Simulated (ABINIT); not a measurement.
# A GW chain in ABINIT: BAs (P6_3mc), part 2 of 3

Wanted: ground state, empty states, screening and self-energy for BAs (P6_3mc).

ABINIT 10.8.3; LDA and many-body steps on it, plane waves. Known limits of the many-body steps: not at the basis limit; no spin-orbit coupling; coarse k mesh.

So far. Step 2 (Ground state): The gap is indirect, with the least direct gap 0.93 eV higher.

### Step 3. Bands along the symmetry lines

Level of this step: DFT, LDA, plane waves, norm-conserving pseudopotentials (ABINIT).

The cheap functional maps the bands first; the places of the edges decide which points the dearer methods must see.

The input, run.abi:

```
acell 3*1.0 Angstrom
rprim 
  3.390934005812 -0.000000000003 0.000000000000
  -1.695467002904 2.936634991591 0.000000000000
  0.000000000000 0.000000000000 5.609546000000
ntypat 2
znucl 5 33
natom 4
typat 1 1 2 2
xred 
  0.333333333333 0.666666666667 0.374676000000
  0.666666666667 0.333333333333 0.874676000000
  0.333333333333 0.666666666667 0.000323000000
  0.666666666667 0.333333333333 0.500323000000
pp_dirpath "pseudos"
pseudos "B.upf, As.upf"
ecut 44
iscf -2
irdden 1
kptopt 0
nkpt 75
kpt 
  0.00000000 0.00000000 0.00000000
  0.06250000 0.00000000 0.00000000
  0.12500000 0.00000000 0.00000000
  0.18750000 0.00000000 0.00000000
  0.25000000 0.00000000 0.00000000
  0.31250000 0.00000000 0.00000000
  0.37500000 0.00000000 0.00000000
  0.43750000 0.00000000 0.00000000
  0.50000000 0.00000000 0.00000000
  0.47916667 0.04166667 0.00000000
  0.45833333 0.08333333 0.00000000
  0.43750000 0.12500000 0.00000000
  0.41666666 0.16666666 0.00000000
  0.39583333 0.20833333 0.00000000
  0.37500000 0.25000000 0.00000000
  0.35416666 0.29166666 0.00000000
  0.33333333 0.33333333 0.00000000
  0.29166666 0.29166666 0.00000000
  0.25000000 0.25000000 0.00000000
  0.20833333 0.20833333 0.00000000
  0.16666666 0.16666666 0.00000000
  0.12500000 0.12500000 0.00000000
  0.08333333 0.08333333 0.00000000
  0.04166667 0.04166667 0.00000000
  0.00000000 0.00000000 0.00000000
  0.00000000 0.00000000 0.06250000
  0.00000000 0.00000000 0.12500000
  0.00000000 0.00000000 0.18750000
  0.00000000 0.00000000 0.25000000
  0.00000000 0.00000000 0.31250000
  0.00000000 0.00000000 0.37500000
  0.00000000 0.00000000 0.43750000
  0.00000000 0.00000000 0.50000000
  0.06250000 0.00000000 0.50000000
  0.12500000 0.00000000 0.50000000
  0.18750000 0.00000000 0.50000000
  0.25000000 0.00000000 0.50000000
  0.31250000 0.00000000 0.50000000
  0.37500000 0.00000000 0.50000000
  0.43750000 0.00000000 0.50000000
  0.50000000 0.00000000 0.50000000
  0.47916667 0.04166667 0.50000000
  0.45833333 0.08333333 0.50000000
  0.43750000 0.12500000 0.50000000
  0.41666666 0.16666666 0.50000000
  0.39583333 0.20833333 0.50000000
  0.37500000 0.25000000 0.50000000
  0.35416666 0.29166666 0.50000000
  0.33333333 0.33333333 0.50000000
  0.29166666 0.29166666 0.50000000
  0.25000000 0.25000000 0.50000000
  0.20833333 0.20833333 0.50000000
  0.16666666 0.16666666 0.50000000
  0.12500000 0.12500000 0.50000000
  0.08333333 0.08333333 0.50000000
  0.04166667 0.04166667 0.50000000
  0.00000000 0.00000000 0.50000000
  0.50000000 0.00000000 0.50000000
  0.50000000 0.00000000 0.43750000
  0.50000000 0.00000000 0.37500000
  0.50000000 0.00000000 0.31250000
  0.50000000 0.00000000 0.25000000
  0.50000000 0.00000000 0.18750000
  0.50000000 0.00000000 0.12500000
  0.50000000 0.00000000 0.06250000
  0.50000000 0.00000000 0.00000000
  0.33333333 0.33333333 0.50000000
  0.33333333 0.33333333 0.43750000
  0.33333333 0.33333333 0.37500000
  0.33333333 0.33333333 0.31250000
  0.33333333 0.33333333 0.25000000
  0.33333333 0.33333333 0.18750000
  0.33333333 0.33333333 0.12500000
  0.33333333 0.33333333 0.06250000
  0.33333333 0.33333333 0.00000000
istwfk *1
nband 33
nbdbuf 2
tolwfr 1e-08
nstep 40
prtwf 0
prtvol 0
indata_prefix "in"
outdata_prefix "out"
tmpdata_prefix "tmp"
```

Started as:

```sh
$ OMP_NUM_THREADS=1 mpirun -n 4 abinit run.abi > log
```

Numbers of over 12 decimals in the logs are rounded to 6 here.

Log:

```text
.Version 10.8.3 of ABINIT. v10.8.2 released Aug 2026.

 Symmetries : space group P6_3 m c (#186); Bravais hP (primitive hexag.)
[... echo of the input left out ...]
== DATASET  1 ==================================================================
-   mpi_nproc: 4, omp_nthreads: 1 (-1 if OMP is not activated)

--- !DatasetInfo
iteration_state: {dtset: 1, }
dimensions: {natom: 4, nkpt: 75, mband: 33, nsppol: 1, nspinor: 1, nspden: 1, mpw: 5300, }
cutoff_energies: {ecut:  44.0, pawecutdg:  -1.0, }
electrons: {nelect:   5.20000000E+01, charge:   0.00000000E+00, occopt:   1.00000000E+00, tsmear:   1.00000000E-02, }

 Real(R)+Recip(G) space primitive vectors, cartesian coordinates (Bohr,Bohr^-1):
 R(1)=  6.4079366  0.0000000  0.0000000  G(1)=  0.1560565  0.0900992  0.0000000
 R(2)= -3.2039683  5.5494359  0.0000000  G(2)=  0.0000000  0.1801985  0.0000000
 R(3)=  0.0000000  0.0000000 10.6005056  G(3)=  0.0000000  0.0000000  0.0943351
 Unit cell volume ucvol=  3.7695857E+02 bohr^3
 Angles (23,13,12)=  9.00000000E+01  9.00000000E+01  1.20000000E+02 degrees

 getcut: wavevector=  0.0000  0.0000  0.0000  ngfft=  40  40  64
         ecut(hartree)=     44.000   => boxcut(ratio)=   2.02191

--- Pseudopotential description ------------------------------------------------
- B Generated using ONCVPSP code by D. R. Hamann
-  5.00000   3.00000  180309                  znucl, zion, pspdat
12 -1012 1 -1 1498                            pspcod,pspxc,lmax,lloc,mmax
     nproj     2     2     0
  pspatm : epsatm=    3.19369156
         --- l  ekb(1:nproj) -->
             0    8.437831    1.245441
             1   -3.670611   -0.766497
 pspatm: atomic psp has been read  and splines computed

- As Generated using ONCVPSP code by D. R. Hamann
- 33.00000  23.00000  180309                  znucl, zion, pspdat
12 -1012 2 -1 1326                            pspcod,pspxc,lmax,lloc,mmax
     nproj     2     2     2
  pspatm : epsatm=   24.70505022
         --- l  ekb(1:nproj) -->
             0    4.065557   -2.237212
[...]
pspatm: atomic psp has been read  and splines computed

--------------------------------------------------------------------------------

================================================================================
 prteigrs : about to open file out_EIG
 Non-SCF case, kpt    1 (  0.00000  0.00000  0.00000), residuals and eigenvalues=
  5.33E-09  5.10E-09  1.59E-09  2.21E-09  3.39E-09  9.81E-09  5.40E-09  9.87E-09
  2.43E-09  4.28E-09  4.89E-09  5.76E-09  2.42E-09  4.70E-09  7.36E-09  9.72E-09
  7.43E-09  9.94E-09  6.29E-09  6.50E-09  3.32E-09  2.20E-09  3.42E-09  4.29E-09
[...]
5.54E-07
 -6.5071E+00 -6.5071E+00 -4.4448E+00 -4.4448E+00 -4.4447E+00 -4.4447E+00
 -4.4446E+00 -4.4446E+00 -1.0456E+00 -1.0455E+00 -1.0454E+00 -1.0454E+00
 -1.0453E+00 -1.0453E+00 -1.0449E+00 -1.0449E+00 -1.0446E+00 -1.0446E+00
[...]
4.99E-07
[...]
Non-SCF case, kpt   74 (  0.33333  0.33333  0.06250), residuals and eigenvalues=
[...]
Non-SCF case, kpt   75 (  0.33333  0.33333  0.00000), residuals and eigenvalues=
[...]
-1.5157E-01 -1.5157E-01  1.2653E-02  1.2653E-02  2.8495E-02  1.1024E-01
  1.1024E-01  1.1889E-01  3.3254E-01  4.9950E-01  4.9950E-01  5.5075E-01
[...]
--- !ResultsGS
iteration_state: {dtset: 1, }
comment   : Summary of ground state results
lattice_vectors:
- [  6.4079366,  -0.0000000,   0.0000000, ]
- [ -3.2039683,   5.5494359,   0.0000000, ]
- [  0.0000000,   0.0000000,  10.6005056, ]
lattice_lengths: [   6.40794,    6.40794,   10.60051, ]
lattice_angles: [ 90.000,  90.000, 120.000, ] # degrees, (23, 13, 12)
lattice_volume:   3.7695857E+02
convergence: {deltae:  0.000E+00, res2:  0.000E+00, residm:  9.994E-09, diffor:  0.000E+00, }
etotal    :  -6.22551376E+02
entropy   :   0.00000000E+00
fermie    :   2.81918995E-01
cartesian_stress_tensor: null
pressure_GPa: null
xred      :
- [  3.3333E-01,   6.6667E-01,   3.7468E-01,  B]
- [  6.6667E-01,   3.3333E-01,   8.7468E-01,  B]
- [  3.3333E-01,   6.6667E-01,   3.2300E-04, As]
- [  6.6667E-01,   3.3333E-01,   5.0032E-01, As]
cartesian_forces: null
force_length_stats: {min: null, max: null, mean: null, }

 Integrated electronic density in atomic spheres:
 ------------------------------------------------
 Atom  Sphere_radius  Integrated_density
[...]
================================================================================

 ----iterations are completed or convergence reached----

 Mean square residual over all n,k,spin=   51.644E-10; max=  99.943E-10
 reduced coordinates (array xred) for    4 atoms
[...]
0.333333333333      0.666666666667      0.000323000000
       0.666666666667      0.333333333333      0.500323000000

 cartesian coordinates (angstrom) at end:
    1      1.33e-12     1.957757     2.101762
    2      1.695467     0.978878     4.906535
    3      1.33e-12     1.957757     0.00181188
    4      1.695467     0.978878     2.806585
 length scales=  1.889726125908  1.889726125908  1.889726125908 bohr
              =  1.000000000000  1.000000000000  1.000000000000 angstroms
 prteigrs : about to open file out_EIG
 Eigenvalues (hartree) for nkpt=  75  k points:
 kpt#   1, nband= 33, wtk=  1.00000, kpt=  0.0000  0.0000  0.0000 (reduced coord)
[...]
kpt#   2, nband= 33, wtk=  1.00000, kpt=  0.0625  0.0000  0.0000 (reduced coord)
[...]
kpt#   3, nband= 33, wtk=  1.00000, kpt=  0.1250  0.0000  0.0000 (reduced coord)
[...]
kpt#  74, nband= 33, wtk=  1.00000, kpt=  0.3333  0.3333  0.0625 (reduced coord)
[...]
0.60222
 kpt#  75, nband= 33, wtk=  1.00000, kpt=  0.3333  0.3333  0.0000 (reduced coord)
[...]
-1.04469   -1.04456   -0.15157   -0.15157    0.01265    0.01265    0.02849    0.11024
   0.11024    0.11889    0.33254    0.49950    0.49950    0.55075    0.55075    0.56304
   0.59641

== END DATASET(S) ==============================================================
================================================================================

 -outvars: echo values of variables after computation  --------
            nband          33
             nkpt          75
          spgroup         186
 [... the other variables as echoed above ...]

 Calculation completed.
```

Run time: 66 s. Hardware: 4 MPI ranks of Arm Neoverse V1, shared host; peak memory 0.47 GiB.

Numbers from this step:

```yaml
gap: 1.102 eV
k_of_the_valence_top: 0, 0, 0
k_of_the_conduction_bottom: 0.5, 0, 0
least_direct_gap: 2.029 eV
```

The gap is 1.102 eV, as in the run before at this level.

The electronic bands at the labelled points (eV, zero at the top of the highest filled band):

```
    point  band 23  band 24  band 25  band 26  band 27  band 28  band 29  band 30
        Γ    -2.03    -0.35     0.00     0.00     2.03     2.71     2.71     3.03
  halfway    -3.72    -3.31    -1.76    -1.20     1.69     3.81     4.23     4.26
        M    -6.01    -4.13    -3.87    -2.00     1.10     3.59     4.12     4.57
  halfway    -6.06    -5.18    -4.00    -3.34     2.24     3.28     5.19     5.95
        K    -6.90    -4.67    -4.67    -4.44     1.38     5.92     5.92     7.32
  halfway    -4.59    -3.98    -2.12    -1.98     3.02     3.43     4.18     4.60
        Γ    -2.03    -0.35     0.00     0.00     2.03     2.71     2.71     3.03
  halfway    -1.82    -1.82    -0.45    -0.45     2.21     3.18     3.18     3.32
        A    -1.23    -1.23    -1.23    -1.23     2.72     2.72     4.12     4.12
  halfway    -3.77    -3.77    -2.46    -2.46     2.31     2.31     4.88     4.88
        L    -3.27    -3.27    -3.23    -3.23     1.68     1.68     2.78     2.78
  halfway    -4.85    -4.85    -2.90    -2.90     2.45     2.45     4.20     4.20
        H    -5.95    -5.95    -2.74    -2.74     2.67     2.67     4.85     4.85
  halfway    -3.69    -3.69    -3.41    -3.41     3.39     3.39     4.68     4.68
        A    -1.23    -1.23    -1.23    -1.23     2.72     2.72     4.12     4.12
jump to L    -3.27    -3.27    -3.23    -3.23     1.68     1.68     2.78     2.78
  halfway    -4.94    -3.90    -3.13    -2.45     1.33     2.08     3.63     4.80
        M    -6.01    -4.13    -3.87    -2.00     1.10     3.59     4.12     4.57
jump to H    -5.95    -5.95    -2.74    -2.74     2.67     2.67     4.85     4.85
  halfway    -6.65    -4.99    -3.71    -3.71     2.45     4.13     4.13     7.06
        K    -6.90    -4.67    -4.67    -4.44     1.38     5.92     5.92     7.32
```

### Step 4. Empty states on the mesh, 3×3×2 mesh, 102 bands

The sums over transitions need many empty states on a uniform mesh; this step solves for them.

The input, run.abi:

```
acell 3*1.0 Angstrom
rprim 
  3.390934005812 -0.000000000003 0.000000000000
  -1.695467002904 2.936634991591 0.000000000000
  0.000000000000 0.000000000000 5.609546000000
ntypat 2
znucl 5 33
natom 4
typat 1 1 2 2
xred 
  0.333333333333 0.666666666667 0.374676000000
  0.666666666667 0.333333333333 0.874676000000
  0.333333333333 0.666666666667 0.000323000000
  0.666666666667 0.333333333333 0.500323000000
pp_dirpath "pseudos"
pseudos "B.upf, As.upf"
ecut 44
ngkpt 3 3 2
nshiftk 1
shiftk 0 0 0
kptopt 1
chksymbreak 0
iscf -2
irdden 1
istwfk *1
nband 102
nbdbuf 8
tolwfr 1e-09
nstep 60
prtvol 0
indata_prefix "in"
outdata_prefix "out"
tmpdata_prefix "tmp"
```

Log:

```text
.Version 10.8.3 of ABINIT. v10.8.2 released Aug 2026.

 Symmetries : space group P6_3 m c (#186); Bravais hP (primitive hexag.)
[... echo of the input left out ...]
== DATASET  1 ==================================================================
-   mpi_nproc: 4, omp_nthreads: 1 (-1 if OMP is not activated)

--- !DatasetInfo
iteration_state: {dtset: 1, }
dimensions: {natom: 4, nkpt: 6, mband: 102, nsppol: 1, nspinor: 1, nspden: 1, mpw: 5275, }
cutoff_energies: {ecut:  44.0, pawecutdg:  -1.0, }
electrons: {nelect:   5.20000000E+01, charge:   0.00000000E+00, occopt:   1.00000000E+00, tsmear:   1.00000000E-02, }

 Real(R)+Recip(G) space primitive vectors, cartesian coordinates (Bohr,Bohr^-1):
 R(1)=  6.4079366  0.0000000  0.0000000  G(1)=  0.1560565  0.0900992  0.0000000
 R(2)= -3.2039683  5.5494359  0.0000000  G(2)=  0.0000000  0.1801985  0.0000000
 R(3)=  0.0000000  0.0000000 10.6005056  G(3)=  0.0000000  0.0000000  0.0943351
 Unit cell volume ucvol=  3.7695857E+02 bohr^3
 Angles (23,13,12)=  9.00000000E+01  9.00000000E+01  1.20000000E+02 degrees

 getcut: wavevector=  0.0000  0.0000  0.0000  ngfft=  40  40  64
         ecut(hartree)=     44.000   => boxcut(ratio)=   2.02191

--- Pseudopotential description ------------------------------------------------
- B Generated using ONCVPSP code by D. R. Hamann
-  5.00000   3.00000  180309                  znucl, zion, pspdat
12 -1012 1 -1 1498                            pspcod,pspxc,lmax,lloc,mmax
     nproj     2     2     0
  pspatm : epsatm=    3.19369156
         --- l  ekb(1:nproj) -->
             0    8.437831    1.245441
             1   -3.670611   -0.766497
 pspatm: atomic psp has been read  and splines computed

- As Generated using ONCVPSP code by D. R. Hamann
- 33.00000  23.00000  180309                  znucl, zion, pspdat
12 -1012 2 -1 1326                            pspcod,pspxc,lmax,lloc,mmax
     nproj     2     2     2
  pspatm : epsatm=   24.70505022
         --- l  ekb(1:nproj) -->
             0    4.065557   -2.237212
[...]
pspatm: atomic psp has been read  and splines computed

--------------------------------------------------------------------------------

================================================================================
 prteigrs : about to open file out_EIG
 Non-SCF case, kpt    1 (  0.00000  0.00000  0.00000), residuals and eigenvalues=
  4.16E-10  4.55E-10  1.19E-10  9.62E-10  1.52E-10  1.52E-10  1.21E-10  1.29E-10
  9.14E-10  1.10E-10  2.80E-10  9.54E-10  9.45E-11  1.62E-10  2.24E-10  6.75E-10
  1.27E-10  1.31E-10  4.82E-10  5.38E-10  1.11E-10  1.29E-10  5.13E-10  6.60E-10
[...]
1.72E-06  4.00E-07  3.32E-06  5.20E-06  7.47E-06  2.61E-05
 -6.5071E+00 -6.5071E+00 -4.4448E+00 -4.4448E+00 -4.4447E+00 -4.4447E+00
 -4.4446E+00 -4.4446E+00 -1.0456E+00 -1.0455E+00 -1.0454E+00 -1.0454E+00
[...]
2.3799E+00  2.3813E+00  2.3813E+00  2.3928E+00  2.3931E+00  2.3931E+00
 prteigrs : prtvol=0 or 1, do not print more k-points.

--- !ResultsGS
iteration_state: {dtset: 1, }
comment   : Summary of ground state results
lattice_vectors:
- [  6.4079366,  -0.0000000,   0.0000000, ]
- [ -3.2039683,   5.5494359,   0.0000000, ]
- [  0.0000000,   0.0000000,  10.6005056, ]
lattice_lengths: [   6.40794,    6.40794,   10.60051, ]
lattice_angles: [ 90.000,  90.000, 120.000, ] # degrees, (23, 13, 12)
lattice_volume:   3.7695857E+02
convergence: {deltae:  0.000E+00, res2:  0.000E+00, residm:  9.980E-10, diffor:  0.000E+00, }
etotal    :  -6.22551376E+02
entropy   :   0.00000000E+00
fermie    :   2.81918995E-01
cartesian_stress_tensor: null
pressure_GPa: null
xred      :
- [  3.3333E-01,   6.6667E-01,   3.7468E-01,  B]
- [  6.6667E-01,   3.3333E-01,   8.7468E-01,  B]
- [  3.3333E-01,   6.6667E-01,   3.2300E-04, As]
- [  6.6667E-01,   3.3333E-01,   5.0032E-01, As]
cartesian_forces: null
force_length_stats: {min: null, max: null, mean: null, }

 Integrated electronic density in atomic spheres:
 ------------------------------------------------
 Atom  Sphere_radius  Integrated_density
[...]
================================================================================

 ----iterations are completed or convergence reached----

 Mean square residual over all n,k,spin=   44.303E-11; max=  99.801E-11
 reduced coordinates (array xred) for    4 atoms
[...]
0.333333333333      0.666666666667      0.000323000000
       0.666666666667      0.333333333333      0.500323000000

 cartesian coordinates (angstrom) at end:
    1      1.33e-12     1.957757     2.101762
    2      1.695467     0.978878     4.906535
    3      1.33e-12     1.957757     0.00181188
    4      1.695467     0.978878     2.806585
 length scales=  1.889726125908  1.889726125908  1.889726125908 bohr
              =  1.000000000000  1.000000000000  1.000000000000 angstroms
 prteigrs : about to open file out_EIG
 Eigenvalues (hartree) for nkpt=   6  k points:
 kpt#   1, nband=102, wtk=  0.05556, kpt=  0.0000  0.0000  0.0000 (reduced coord)
[...]
2.05596    2.05596    2.07405    2.07477    2.13964    2.13964    2.18820    2.21858
   2.21858    2.22665    2.27540    2.28037    2.30060    2.30060    2.33511    2.33511
   2.37994    2.38125    2.38126    2.39280    2.39306    2.39313
 prteigrs : prtvol=0 or 1, do not print more k-points.

== END DATASET(S) ==============================================================
================================================================================

 -outvars: echo values of variables after computation  --------
            nband         102
             nkpt           6
          spgroup         186
 [... the other variables as echoed above ...]

 Calculation completed.
```

Wall time 35 s (4 MPI ranks); peak memory 0.33 GiB.

This step gave:

```
gap                                                           : 1.377 eV
k of the valence top                                          : 0, 0, 0
k of the conduction bottom                                    : 0.3333, 0.3333, 0
least direct gap                                              : 2.029 eV
k points computed                                             : 6
lowest point of the top converged band, above the valence top : 54.8666 eV
```

On this mesh the gap is 1.377 eV. The earlier step found 1.102 eV, so this mesh misses an edge.

[end of part 2 of 3]

[Paths, hosts, dates, memory and timing lines, banners, echoed tables and standing remarks are left out of the program output.]

[Logs are printed without paths, hosts, clocks, repeated set-up lines and the standing remarks that a program may print on its own settings, such as how far it seeks lower states.]

[Runs of the session that timed out or met a known fault of the program may be left out.]

[Hosts, paths, dates, database ids (printed as entryN), source tags and the programs' standing remarks are cut or masked in the printed files.]

[G0W0 gaps are taken among the corrected bands and points alone; a level outside them can change the order at an edge.]

[Where the unnamed code stands beside ABINIT at settings called matched, ABINIT's density can come from a denser mesh and the files from another edition; pairs whose starting gaps differed by over 0.03 eV were left out, so agreement reads better than it is.]
